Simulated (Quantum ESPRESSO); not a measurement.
**GaN under biaxial strain, [001] free**

How do the gap, the valleys and the masses of GaN change in a film strained to its substrate, grown along [001]? The cell was relaxed beforehand at this level; its volume lies 4.1 % over that of the starting entry.

Program: Quantum ESPRESSO 7.5. Level of theory: DFT PBE, spin-orbit coupling, plane waves, PseudoDojo fully relativistic norm-conserving pseudopotentials, table fr-pbe-0.4-standard. Results are calculated unless marked as measured.

This is a report of a sequence of runs, with most program output left out.

The database entry behind the starting cell differs from later determinations by our own check (about 0.3 % short, ideal inner coordinate), so it need not match the best structure at ambient conditions.

### 1. Set-up

The structure is hexagonal, space group P6_3mc (No. 186). Conventional cell: a = 3.220 Å, b = 3.220 Å, c = 5.245 Å, α = 90.00°, β = 90.00°, γ = 120.00°. Nearest to Ga lie 4 N at 1.97 to 1.98 Å. Nearest to N lie 4 Ga at 1.97 to 1.98 Å. Farther neighbours and most contacts between anions are not listed.

### 2. Ground state

The ground state of the cell from which the strained cells are made.

File scf.in:

```
 &control
    calculation='scf',
    prefix='x',
    outdir='./tmp',
    pseudo_dir='./pseudo',
    tprnfor=.true.,
    tstress=.true.,
 /
 &system
    ibrav=0,
    nat=4,
    ntyp=2,
    ecutwfc=84.0,
    occupations='fixed',
    nbnd=40,
    noncolin=.true.,
    lspinorb=.true.,
 /
 &electrons
    conv_thr=1.0d-12,
    mixing_beta=0.7,
    electron_maxstep=100,
 /
ATOMIC_SPECIES
 Ga     69.7230  Ga.upf
 N      14.0070  N.upf
CELL_PARAMETERS angstrom
     3.219834164    0.000000000    0.000000000
    -1.609917082    2.788458182    0.000000000
     0.000000000    0.000000000    5.244850814
ATOMIC_POSITIONS crystal
 Ga     0.333333333   0.666666667  -0.000867547
 Ga     0.666666667   0.333333333   0.499132453
 N      0.333333333   0.666666667   0.375867547
 N      0.666666667   0.333333333   0.875867547
K_POINTS automatic
 9 9 4 0 0 0
```

On the command line:

```bash
$ OMP_NUM_THREADS=1 mpirun -n 4 pw.x -nk 4 -in scf.in > scf.out
```

It took 1.7 min on 4 MPI ranks of Arm Neoverse V1, shared host; peak memory 0.19 GiB.

A gap read on the k-mesh alone can miss the band edges.

This step gave:

| Quantity | Value |
| --- | --- |
| free energy | -4727.6215 eV |
| energy per atom | -1181.9054 eV |
| volume per atom | 11.77 Å³ |
| pressure | 0.021 GPa |
| gap on the ground-state mesh | 1.736 eV |

At this level the gap is 1.74 eV on the k-mesh of the self-consistent run, which can miss the band edges.

### 3. Cell, strain +0 %

The unstrained member of the series.

File relax.in:

```
 &control
    calculation='relax',
    prefix='x',
    outdir='./tmp',
    pseudo_dir='./pseudo',
    tprnfor=.true.,
    tstress=.true.,
    forc_conv_thr=1.5d-04,
    etot_conv_thr=1.0d-06,
    nstep=40,
 /
 &system
    ibrav=0,
    nat=4,
    ntyp=2,
    ecutwfc=84.0,
    occupations='smearing',
    smearing='gaussian',
    degauss=0.001,
    noncolin=.true.,
    lspinorb=.true.,
 /
 &electrons
    conv_thr=1.0d-10,
    mixing_beta=0.7,
    electron_maxstep=100,
 /
 &ions
 /
ATOMIC_SPECIES
 Ga     69.7230  Ga.upf
 N      14.0070  N.upf
CELL_PARAMETERS angstrom
     3.219834164    0.000000000    0.000000000
    -1.609917082    2.788458182    0.000000000
     0.000000000    0.000000000    5.245154041
ATOMIC_POSITIONS crystal
 Ga     0.333333333   0.666666667  -0.000867547
 Ga     0.666666667   0.333333333   0.499132453
 N      0.333333333   0.666666667   0.375867547
 N      0.666666667   0.333333333   0.875867547
K_POINTS automatic
 9 9 4 0 0 0
```

On the command line:

```bash
$ OMP_NUM_THREADS=1 mpirun -n 4 pw.x -nk 4 -in relax.in > relax.out
```

It took 85 s on 4 MPI ranks; peak memory 0.2 GiB; 5.7 min of CPU time.

No atom moved by 0.005 Å in the relaxation.

The pressure is 0.01 GPa.

### 4. Band edges, strain +0 %

Central differences along 13 directions give the curvature at each extremum. Two step lengths are used, which the caption names.

File bands.in:

```
 &control
  verbosity = 'high'
    calculation='bands',
    prefix='x',
    outdir='./tmp',
    pseudo_dir='./pseudo',
 /
 &system
  nbnd = 56
    ibrav=0,
    nat=4,
    ntyp=2,
    ecutwfc=84.0,
    occupations='smearing',
    smearing='gaussian',
    degauss=0.001,
    noncolin=.true.,
    lspinorb=.true.,
 /
 &electrons
  diago_full_acc = .true.
  diago_thr_init = 1.0d-9
    conv_thr=1.0d-10,
    mixing_beta=0.7,
    electron_maxstep=100,
 /
 ATOMIC_SPECIES
 Ga     69.7230  Ga.upf
 N      14.0070  N.upf
CELL_PARAMETERS angstrom
     3.219834164    0.000000000    0.000000000
    -1.609917082    2.788458182    0.000000000
     0.000000000    0.000000000    5.245154041
ATOMIC_POSITIONS crystal
 Ga     0.333333333   0.666666667  -0.000867547
 Ga     0.666666667   0.333333333   0.499132453
 N      0.333333333   0.666666667   0.375867547
 N      0.666666667   0.333333333   0.875867547
K_POINTS crystal
 106
   0.000000000  0.000000000  0.000000000 1
   0.004099620 -0.002049810  0.000000000 1
   0.000000000  0.003550375  0.000000000 1
   0.000000000  0.000000000  0.006678338 1
   0.002898869  0.001061060  0.000000000 1
   0.002898869 -0.003959929  0.000000000 1
   0.002898869 -0.001449435  0.004722298 1
   0.002898869 -0.001449435 -0.004722298 1
      [... 98 more points cut here ...]
```

On the command line:

```bash
$ OMP_NUM_THREADS=1 mpirun -n 4 pw.x -nk 4 -in bands.in > bands.out
```

Wall time 2.1 min (4 MPI ranks); peak memory 0.1 GiB.

Principal masses from central differences at 0.008 and 0.03 1/Å; none where several bands meet, where no mass tensor could be fitted or where the gap at the point is too small for a parabola; 0.04 and 0.08 1/Å away from Γ, extrapolated to zero step, since the plane-wave count jumps with k; none for the valence maximum, since another band lies close below it and the curvature changes within a few kT or between the two step lengths. Band extrema:

| band | point | k1 | k2 | k3 | valleys in the zone | degeneracy | E - E_VBM (eV) | direct gap there (eV) | m1 (m_e) | m2 (m_e) | m3 (m_e) | DOS mass of one valley (m_e) | conductivity mass (m_e) | non-parabolicity (1/eV) |
| --- | --- | --- | --- | --- | --- | --- | --- | --- | --- | --- | --- | --- | --- | --- |
| conduction | Γ | 0 | 0 | 0 | 1 | 2 | 1.735 | 1.735 | 0.146 | 0.162 | 0.162 | 0.156 | 0.156 | - |
| valence | Γ | 0 | 0 | 0 | 1 | 2 | 0 | 1.735 | - | - | - | - | - | - |

The gap is 1.735 eV.

### 5. Cell, strain -0.5 %

The strain in the plane is imposed. The free axis is adjusted in a few runs until its stress vanishes, with the ions relaxed where symmetry leaves them free; the last run is shown.

The cell differs from the one that the last finished run ended in (a 3.220 → 3.204 Å, b 3.220 → 3.204 Å, c 5.245 → 5.257 Å).

relax.in: that of step 3 with these lines changed.

```diff
@@ -33,5 +33,5 @@
 CELL_PARAMETERS angstrom
-     3.219834164    0.000000000    0.000000000
-    -1.609917082    2.788458182    0.000000000
-     0.000000000    0.000000000    5.245154041
+     3.203734993    0.000000000    0.000000000
+    -1.601867496    2.774515891    0.000000000
+     0.000000000    0.000000000    5.257196207
 ATOMIC_POSITIONS crystal
```

On the command line:

```bash
$ OMP_NUM_THREADS=1 mpirun -n 4 pw.x -nk 4 -in relax.in > relax.out
```

Wall time 3.5 min (4 MPI ranks); peak memory 0.2 GiB; 14 min of CPU time.

No atom moved by 0.005 Å in the relaxation.

With a free strain of +0.24 %, built into this cell, the stress on the free axis is gone.

### 6. Band edges, strain -0.5 %

File bands.in:

```
 &control
  verbosity = 'high'
    calculation='bands',
    prefix='x',
    outdir='./tmp',
    pseudo_dir='./pseudo',
 /
 &system
  nbnd = 56
    ibrav=0,
    nat=4,
    ntyp=2,
    ecutwfc=84.0,
    occupations='smearing',
    smearing='gaussian',
    degauss=0.001,
    noncolin=.true.,
    lspinorb=.true.,
 /
 &electrons
  diago_full_acc = .true.
  diago_thr_init = 1.0d-9
    conv_thr=1.0d-10,
    mixing_beta=0.7,
    electron_maxstep=100,
 /
 ATOMIC_SPECIES
 Ga     69.7230  Ga.upf
 N      14.0070  N.upf
CELL_PARAMETERS angstrom
     3.203734993    0.000000000    0.000000000
    -1.601867496    2.774515891    0.000000000
     0.000000000    0.000000000    5.257196207
ATOMIC_POSITIONS crystal
 Ga     0.333333333   0.666666667  -0.000281316
 Ga     0.666666667   0.333333333   0.499718684
 N      0.333333333   0.666666667   0.375281316
 N      0.666666667   0.333333333   0.875281316
K_POINTS crystal
 106
   0.000000000  0.000000000  0.000000000 1
   0.004079122 -0.002039561  0.000000000 1
   0.000000000  0.003532623  0.000000000 1
   0.000000000  0.000000000  0.006693670 1
   0.002884375  0.001055754  0.000000000 1
   0.002884375 -0.003940129  0.000000000 1
   0.002884375 -0.001442187  0.004733140 1
   0.002884375 -0.001442187 -0.004733140 1
      [... 98 more points cut here ...]
```

On the command line:

```bash
$ OMP_NUM_THREADS=1 mpirun -n 4 pw.x -nk 4 -in bands.in > bands.out
```

Wall time 2.1 min (4 MPI ranks); peak memory 0.18 GiB.

Principal masses from central differences at 0.008 and 0.03 1/Å; none where several bands meet, where no mass tensor could be fitted or where the gap at the point is too small for a parabola; 0.04 and 0.08 1/Å away from Γ, extrapolated to zero step, since the plane-wave count jumps with k; none for the valence maximum, since another band lies close below it and the curvature changes within a few kT or between the two step lengths. Band extrema:

| band | point | k1 | k2 | k3 | valleys in the zone | degeneracy | E - E_VBM (eV) | direct gap there (eV) | m1 (m_e) | m2 (m_e) | m3 (m_e) | DOS mass of one valley (m_e) | conductivity mass (m_e) | non-parabolicity (1/eV) |
| --- | --- | --- | --- | --- | --- | --- | --- | --- | --- | --- | --- | --- | --- | --- |
| conduction | Γ | 0 | 0 | 0 | 1 | 2 | 1.761 | 1.761 | 0.147 | 0.166 | 0.166 | 0.159 | 0.159 | - |
| valence | Γ | 0 | 0 | 0 | 1 | 2 | 0 | 1.761 | - | - | - | - | - | - |

The gap is 1.761 eV, +26 meV against the first member of the series.

### 7. Cell, strain +0.5 %

The cell differs from the one that the last finished run ended in (a 3.204 → 3.236 Å, b 3.204 → 3.236 Å, c 5.257 → 5.233 Å).

relax.in: that of step 5 with these lines changed.

```diff
@@ -33,5 +33,5 @@
 CELL_PARAMETERS angstrom
-     3.203734993    0.000000000    0.000000000
-    -1.601867496    2.774515891    0.000000000
-     0.000000000    0.000000000    5.257196207
+     3.235933335    0.000000000    0.000000000
+    -1.617966667    2.802400473    0.000000000
+     0.000000000    0.000000000    5.233244084
 ATOMIC_POSITIONS crystal
```

On the command line:

```bash
$ OMP_NUM_THREADS=1 mpirun -n 4 pw.x -nk 4 -in relax.in > relax.out
```

The job ended after 3.5 min (4 MPI ranks; peak memory 0.2 GiB).

Hardly anything moved in the relaxation; the energy changed by under 0.2 meV an atom.

With a free strain of -0.22 %, built into this cell, the stress on the free axis is gone.

### 8. Band edges, strain +0.5 %

File bands.in:

```
 &control
  verbosity = 'high'
    calculation='bands',
    prefix='x',
    outdir='./tmp',
    pseudo_dir='./pseudo',
 /
 &system
  nbnd = 56
    ibrav=0,
    nat=4,
    ntyp=2,
    ecutwfc=84.0,
    occupations='smearing',
    smearing='gaussian',
    degauss=0.001,
    noncolin=.true.,
    lspinorb=.true.,
 /
 &electrons
  diago_full_acc = .true.
  diago_thr_init = 1.0d-9
    conv_thr=1.0d-10,
    mixing_beta=0.7,
    electron_maxstep=100,
 /
 ATOMIC_SPECIES
 Ga     69.7230  Ga.upf
 N      14.0070  N.upf
CELL_PARAMETERS angstrom
     3.235933335    0.000000000    0.000000000
    -1.617966667    2.802400473    0.000000000
     0.000000000    0.000000000    5.233244084
ATOMIC_POSITIONS crystal
 Ga     0.333333333   0.666666667  -0.001423644
 Ga     0.666666667   0.333333333   0.498576356
 N      0.333333333   0.666666667   0.376423644
 N      0.666666667   0.333333333   0.876423644
K_POINTS crystal
 106
   0.000000000  0.000000000  0.000000000 1
   0.004120118 -0.002060059  0.000000000 1
   0.000000000  0.003568127  0.000000000 1
   0.000000000  0.000000000  0.006663173 1
   0.002913364  0.001066365  0.000000000 1
   0.002913364 -0.003979729  0.000000000 1
   0.002913364 -0.001456682  0.004711575 1
   0.002913364 -0.001456682 -0.004711575 1
      [... 98 more points cut here ...]
```

On the command line:

```bash
$ OMP_NUM_THREADS=1 mpirun -n 4 pw.x -nk 4 -in bands.in > bands.out
```

Elapsed: 2.1 min, on 4 MPI ranks; peak memory 0.19 GiB; 8.6 min of CPU time.

Principal masses from central differences at 0.008 and 0.03 1/Å; none where several bands meet, where no mass tensor could be fitted or where the gap at the point is too small for a parabola; 0.04 and 0.08 1/Å away from Γ, extrapolated to zero step, since the plane-wave count jumps with k; none for the valence maximum, since another band lies close below it and the curvature changes within a few kT or between the two step lengths. Band extrema:

| band | point | k1 | k2 | k3 | valleys in the zone | degeneracy | E - E_VBM (eV) | direct gap there (eV) | m1 (m_e) | m2 (m_e) | m3 (m_e) | DOS mass of one valley (m_e) | conductivity mass (m_e) | non-parabolicity (1/eV) |
| --- | --- | --- | --- | --- | --- | --- | --- | --- | --- | --- | --- | --- | --- | --- |
| conduction | Γ | 0 | 0 | 0 | 1 | 2 | 1.7 | 1.7 | 0.144 | 0.158 | 0.158 | 0.153 | 0.153 | - |
| valence | Γ | 0 | 0 | 0 | 1 | 2 | 0 | 1.7 | - | - | - | - | - | - |

The gap is 1.700 eV, -35 meV against the first member of the series.

### 9. Cell, strain -1 %

The cell differs from the one that the last finished run ended in (a 3.236 → 3.188 Å, b 3.236 → 3.188 Å, c 5.233 → 5.269 Å).

relax.in: that of step 7 with these lines changed.

```diff
@@ -33,5 +33,5 @@
 CELL_PARAMETERS angstrom
-     3.235933335    0.000000000    0.000000000
-    -1.617966667    2.802400473    0.000000000
-     0.000000000    0.000000000    5.233244084
+     3.187635823    0.000000000    0.000000000
+    -1.593817911    2.760573601    0.000000000
+     0.000000000    0.000000000    5.269324346
 ATOMIC_POSITIONS crystal
```

On the command line:

```bash
$ OMP_NUM_THREADS=1 mpirun -n 4 pw.x -nk 4 -in relax.in > relax.out
```

Wall time 3.6 min (4 MPI ranks); peak memory 0.19 GiB; 14 min of CPU time.

The steps of the relaxation:

| step | energy less that of the first step (eV) | largest force (eV/Å) |
| --- | --- | --- |
| 1 | 0.0000 | 0.1352 |
| 2 | -0.0012 | 0.0761 |
| 3 | -0.0017 | 0.0089 |
| 4 | -0.0017 | 0.0002 |

With a free strain of +0.47 %, built into this cell, the stress on the free axis is gone.

### 10. Band edges, strain -1 %

File bands.in:

```
 &control
  verbosity = 'high'
    calculation='bands',
    prefix='x',
    outdir='./tmp',
    pseudo_dir='./pseudo',
 /
 &system
  nbnd = 56
    ibrav=0,
    nat=4,
    ntyp=2,
    ecutwfc=84.0,
    occupations='smearing',
    smearing='gaussian',
    degauss=0.001,
    noncolin=.true.,
    lspinorb=.true.,
 /
 &electrons
  diago_full_acc = .true.
  diago_thr_init = 1.0d-9
    conv_thr=1.0d-10,
    mixing_beta=0.7,
    electron_maxstep=100,
 /
 ATOMIC_SPECIES
 Ga     69.7230  Ga.upf
 N      14.0070  N.upf
CELL_PARAMETERS angstrom
     3.187635823    0.000000000    0.000000000
    -1.593817911    2.760573601    0.000000000
     0.000000000    0.000000000    5.269324346
ATOMIC_POSITIONS crystal
 Ga     0.333333333   0.666666667   0.000318707
 Ga     0.666666667   0.333333333   0.500318707
 N      0.333333333   0.666666667   0.374681293
 N      0.666666667   0.333333333   0.874681293
K_POINTS crystal
 106
   0.000000000  0.000000000  0.000000000 1
   0.004058624 -0.002029312  0.000000000 1
   0.000000000  0.003514871  0.000000000 1
   0.000000000  0.000000000  0.006709112 1
   0.002869881  0.001050449  0.000000000 1
   0.002869881 -0.003920330  0.000000000 1
   0.002869881 -0.001434940  0.004744059 1
   0.002869881 -0.001434940 -0.004744059 1
      [... 98 more points cut here ...]
```

On the command line:

```bash
$ OMP_NUM_THREADS=1 mpirun -n 4 pw.x -nk 4 -in bands.in > bands.out
```

Elapsed: 2.2 min, on 4 MPI ranks; peak memory 0.19 GiB.

Principal masses from central differences at 0.008 and 0.03 1/Å; none where several bands meet, where no mass tensor could be fitted or where the gap at the point is too small for a parabola; 0.04 and 0.08 1/Å away from Γ, extrapolated to zero step, since the plane-wave count jumps with k; none for the valence maximum, since another band lies close below it and the curvature changes within a few kT or between the two step lengths. Band extrema:

| band | point | k1 | k2 | k3 | valleys in the zone | degeneracy | E - E_VBM (eV) | direct gap there (eV) | m1 (m_e) | m2 (m_e) | m3 (m_e) | DOS mass of one valley (m_e) | conductivity mass (m_e) | non-parabolicity (1/eV) |
| --- | --- | --- | --- | --- | --- | --- | --- | --- | --- | --- | --- | --- | --- | --- |
| conduction | Γ | 0 | 0 | 0 | 1 | 2 | 1.784 | 1.784 | 0.149 | 0.17 | 0.17 | 0.162 | 0.162 | - |
| valence | Γ | 0 | 0 | 0 | 1 | 2 | 0 | 1.784 | - | - | - | - | - | - |

The gap is 1.784 eV, +48 meV against the first member of the series.

### 11. Cell, strain +1 %

The cell differs from the one that the last finished run ended in (a 3.188 → 3.252 Å, b 3.188 → 3.252 Å, c 5.269 → 5.221 Å).

relax.in: that of step 9 with these lines changed.

```diff
@@ -33,5 +33,5 @@
 CELL_PARAMETERS angstrom
-     3.187635823    0.000000000    0.000000000
-    -1.593817911    2.760573601    0.000000000
-     0.000000000    0.000000000    5.269324346
+     3.252032506    0.000000000    0.000000000
+    -1.626016253    2.816342764    0.000000000
+     0.000000000    0.000000000    5.221376649
 ATOMIC_POSITIONS crystal
```

On the command line:

```bash
$ OMP_NUM_THREADS=1 mpirun -n 4 pw.x -nk 4 -in relax.in > relax.out
```

Elapsed: 3.7 min, on 4 MPI ranks; peak memory 0.2 GiB; 15 min of CPU time.

With a free strain of -0.45 %, built into this cell, the stress on the free axis is gone.

### 12. Band edges, strain +1 %

File bands.in:

```
 &control
  verbosity = 'high'
    calculation='bands',
    prefix='x',
    outdir='./tmp',
    pseudo_dir='./pseudo',
 /
 &system
  nbnd = 56
    ibrav=0,
    nat=4,
    ntyp=2,
    ecutwfc=84.0,
    occupations='smearing',
    smearing='gaussian',
    degauss=0.001,
    noncolin=.true.,
    lspinorb=.true.,
 /
 &electrons
  diago_full_acc = .true.
  diago_thr_init = 1.0d-9
    conv_thr=1.0d-10,
    mixing_beta=0.7,
    electron_maxstep=100,
 /
 ATOMIC_SPECIES
 Ga     69.7230  Ga.upf
 N      14.0070  N.upf
CELL_PARAMETERS angstrom
     3.252032506    0.000000000    0.000000000
    -1.626016253    2.816342764    0.000000000
     0.000000000    0.000000000    5.221376649
ATOMIC_POSITIONS crystal
 Ga     0.333333333   0.666666667  -0.001966915
 Ga     0.666666667   0.333333333   0.498033085
 N      0.333333333   0.666666667   0.376966915
 N      0.666666667   0.333333333   0.876966915
K_POINTS crystal
 106
   0.000000000  0.000000000  0.000000000 1
   0.004140616 -0.002070308  0.000000000 1
   0.000000000  0.003585879  0.000000000 1
   0.000000000  0.000000000  0.006648063 1
   0.002927858  0.001071670  0.000000000 1
   0.002927858 -0.003999528  0.000000000 1
   0.002927858 -0.001463929  0.004700891 1
   0.002927858 -0.001463929 -0.004700891 1
      [... 98 more points cut here ...]
```

On the command line:

```bash
$ OMP_NUM_THREADS=1 mpirun -n 4 pw.x -nk 4 -in bands.in > bands.out
```

Elapsed: 2.2 min, on 4 MPI ranks; peak memory 0.19 GiB.

(Continued in part 2 of 2.)

[Launcher and loader lines and one remark on files are left out of these logs.]

[Logs are printed without paths, hosts, clocks, repeated set-up lines and the standing remarks that a program may print on its own settings, such as how far it seeks lower states.]

[Hosts, paths, dates, database ids (printed as entryN), source tags and the programs' standing remarks are cut or masked in the printed files.]
